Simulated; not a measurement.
# Dielectric function and optical constants of CsPbBr3, part 2 of 2

What colour and refractive index does CsPbBr3 have at this level of theory?

DFT, PBE, plane-wave PAW, default files, scalar-relativistic, independent-particle optical response without local fields.

So far, electronic dielectric constant ε∞, mean over x, y and z (by symmetry where fewer were run): step 3 (spectrum) 5.13.

In doubt: the program warns that the response may not be converged on this k-mesh, which bears on dielectric and field responses.

## (4) Static response with local fields

A static field by perturbation theory: the induced potential is included, and the Born charges come with it.

This step: DFT, PBE, plane-wave PAW, default files, scalar-relativistic, static field response by perturbation theory with local fields.

Contents of input.yaml:

```yaml
crystal:
  lattice:
    - [5.87, 0.0, 0.0]
    - [0.0, 5.87, 0.0]
    - [0.0, 0.0, 5.87]
  atoms:
    - { symbol: Pb, position: [0.5, 0.5, 0.5] }
    - { symbol: Cs, position: [0.0, 0.0, 0.0] }
    - { symbol: Br, position: [0.5, 0.5, 0.0] }
    - { symbol: Br, position: [0.5, 0.0, 0.5] }
    - { symbol: Br, position: [0.0, 0.5, 0.5] }
kpoints:
  mp_grid: { grid: [4, 4, 4] }
scf:
  occupations: { method: fixed }
hamiltonian:
  xc: pbe
  pseudopotentials: { kind: paw }
dielectric: {}
```

Launch:

```
$ dft run input.yaml --threads 4 --pin off --max-ram 8192MiB --backend cpu --events-out ev --progress --plain --runs-dir out
```

Numbers of over 12 decimals in the logs are rounded to 6 here.

The log of the run:

```text
[...]
Crystal: 5 atoms, lattice volume = 202.262 Å³
Basis set: ecut = 420 eV, 3911 PW (Γ), exchange–correlation on 80×80×80 points (8 copies of the dense FFT grid, shifted against one another)
Bands: 27, of which v1, the nominal top of the filled ones, is band 22 counted from 1 (21 counted from 0)
Symmetry: 48 space group operations
k-points: 18 of 64 (irreducible under 8 space group operations, time reversal used)
[...]
SCF iter   1: F=—  HF=-25933.184771 eV  |F-HF|=—  |Δ(HF+E_count)|=         —  Δρ=6.02e-4  dr2=1.05e-3  ethr=1.77e-3  ⟨swp⟩=5.2  Hψ=2052  notcnv=0  defer=41
[...]
SCF iter   7: F=-25933.184610 eV  HF=-25933.184610 eV  |F-HF|=1.49e-10  |Δ(HF+E_count)|=   9.16e-9  Δρ=1.65e-7  dr2=6.46e-11  ethr=1.00e-12  ⟨swp⟩=10.8  Hψ=2765  notcnv=0
SCF 1 converged in 7 iterations: F = -25933.184610 eV  dr2 = 6.46e-11
[...]
DFPT response loops at Γ: preconditioner auto → Resta (q_TF=auto, 2.116 Å⁻¹)  ε∞=6.3 (no band partly filled); β = 1.00, the filter's whole step (`scf.mixing.beta` (0.50) is not read by the response loops at its default; to damp them type it under 1.00, their step now; it binds the ground state too); Broyden in place of MSR1
── the response to a field inside a basis, on 8×8×8 k-points: an SCF that follows is theirs, and a resumed run solves both again ──
Bands: 23, of which v1, the nominal top of the filled ones, is band 22 counted from 1 (21 counted from 0)
k-points: 20
[...]
Eigensolver: Dense (20 Hₖ)
SCF iter   1: F=—  HF=-25933.205159 eV  |F-HF|=—  |Δ(HF+E_count)|=         —  Δρ=5.11e-4  dr2=5.40e-4  ethr=1.00e-1
[...]
SCF iter   5: F=-25933.205026 eV  HF=-25933.205026 eV  |F-HF|=1.86e-9  |Δ(HF+E_count)|=   5.99e-9  Δρ=2.01e-6  dr2=1.33e-8  ethr=4.46e-10
SCF 1 converged in 5 iterations: F = -25933.205026 eV  dr2 = 1.33e-8
[...]
WARN: field response: inside a basis, on 8×8×8 points, no mesh in reach settles it: take ε∞, Z* and everything formed from them with what they may err, as stated (eps_inf_uncertainty, zstar_uncertainty_e), and compare with field_mesh: kpoints on a denser kpoints.mp_grid
SCF converged after 7 iterations
Free energy (F): -25933.184610 eV
[...]
Internal energy: -25933.184610 eV  (E = F + TS)
E sigma→0 (E₀):  -25933.184610 eV
Fermi energy:    3.846986 eV
[...]
--- Band table (eV; the first three rows and the last of 18) ---
  k-point 0: bands = [... 18 lower, 1.6562, 1.7758, 1.7758, 1.7758, 6.8312, 7.9185, 7.9185, 8.6734, ... 1 higher]
  k-point 1: bands = [... 18 lower, 1.5899, 1.7160, 1.7160, 1.8054, 7.3999, 8.1353, 8.3165, 8.3627, ... 1 higher]
  k-point 2: bands = [... 18 lower, 1.5267, 1.6671, 1.6671, 2.3987, 6.4106, 8.2742, 8.8894, 8.9395, ... 1 higher]
  k-point 17: bands = [... 18 lower, 2.1449, 2.1449, 2.1449, 3.8470, 5.3693, 5.3693, 5.3693, 8.3238, ... 1 higher]
--- Dielectric response (ions clamped): 3 representative field directions + reference, inside a basis on a mesh of 512 k-points (Σ response iterations 15) ---
  ε∞ (high-frequency dielectric tensor):
        4.715580     0.000000     0.000000
        0.000000     4.715580     0.000000
        0.000000     0.000000     4.715580
  Born effective charges Z* (e; rows j = field, columns β = displacement):
    site 0:
         4.28642   -0.00000   -0.00000
        -0.00000    4.28642   -0.00000
        -0.00000    0.00000    4.28642
    site 1:
         1.33356    0.00000    0.00000
         0.00000    1.33356   -0.00000
         0.00000    0.00000    1.33356
    site 2:
        -0.73522    0.00000   -0.00000
         0.00000   -0.73522   -0.00000
        -0.00000    0.00000   -4.14954
    site 3:
        -0.73522   -0.00000    0.00000
         0.00000   -4.14954   -0.00000
        -0.00000    0.00000   -0.73522
    site 4:
        -4.14954    0.00000    0.00000
         0.00000   -0.73522    0.00000
        -0.00000    0.00000   -0.73522
  Z* charge neutrality: 1.084e-2 e pre-enforcement
  solved inside a basis spanned on kpoints, on 8×8×8 k-points transformed towards the longest dipole, which do not settle them: ε∞ is read to err by 4.9e-2, Z* by 1.5e-1 e (field_mesh: kpoints solves on kpoints); Z* is corrected for what the basis lacks
```

Elapsed: 32 s, on 4 threads of Arm Neoverse V1, shared host; peak memory 0.89 GiB.

Read-outs, printed or worked out from the files:

```
electronic dielectric constant ε∞, mean over x, y and z (by symmetry where fewer were run) : 4.716
```

ε∞ with local fields:

```
4.72 0.00 0.00
0.00 4.72 0.00
0.00 0.00 4.72
```

Diagonal elements. Born, by row:

```tsv
atom	Z*xx (e)	Z*yy (e)	Z*zz (e)
Pb1	4.286	4.286	4.286
Cs2	1.334	1.334	1.334
Br3	-0.735	-0.735	-4.15
Br4	-0.735	-4.15	-0.735
Br5	-4.15	-0.735	-0.735
```

Mean Born charges are Pb +4.29, Cs +1.33 and Br -1.87, against formal valences of +2, +1 and -1. That of Pb exceeds its valence by 114 %, the mark of charge moving along hybridised bonds as the atoms shift.

## (5) What came out

- gap on the path: 1.52 eV
- least direct gap on the path: 1.52 eV
- electronic dielectric constant ε∞, mean over x, y and z (by symmetry where fewer were run) (independent particles): 5.13
- absorption onset, first axis (α over 10⁴ cm⁻¹, or the direct gap if that lies higher): 1.57 eV
- main peak of Im epsilon, first axis: 3.94 eV
- photocurrent from vertical transitions in a film 500 nm thick on a perfect mirror (two passes), AM1.5G, no front reflection, all carriers collected: 26.2 mA/cm²
- electronic dielectric constant ε∞, mean over x, y and z (by symmetry where fewer were run) (static response with local fields): 4.72

In words: At this level (PBE, independent particles) CsPbBr3 has ε∞ = 5.13 (4.72 with local fields) and n = 2.31 at 1550 nm; absorption sets in near 1.6 eV, and Im ε peaks at 3.9 eV. The gap on the path is direct, 1.52 eV. The absorption coefficient passes 10⁴ cm⁻¹ at 1.57 eV, in the infrared, so it absorbs across the visible. Distinct maxima of Im ε, read by a parabola through the highest points, lie at 3.94 eV (5.7), 7.21 eV (4.5), 9.95 eV (3.6) and 14.25 eV (3.4). The f-sum over the summed bands holds 40.1 of the cell's 44 electrons outside the frozen cores. Up to 20 eV the strength has a mean oscillator energy of 7.2 eV, well above the main peak, so higher transitions carry much of it. A polished face would reflect 21 % of daylight and look grey (CIE x = 0.299, y = 0.314 under D65). With local fields and the functional's kernel the static response is 4.72 against 5.13 for independent particles (-8 %). In the base spectrum excitons and phonon-assisted transitions are missing, and so are local fields; PBE gaps are as a rule too small, which pulls the onset down and ε∞ up, while the missing spin-orbit coupling works the other way with such heavy atoms. In the base run ε includes the program's bounded estimate of what the bands above those summed add. Spin-orbit coupling is left out although heavy atoms are present.

[Logs are printed without paths, hosts, clocks, repeated set-up lines and the standing remarks that a program may print on its own settings, such as how far it seeks lower states.]

[Hosts, paths, dates, database ids (printed as entryN), source tags and the programs' standing remarks are cut or masked in the printed files.]
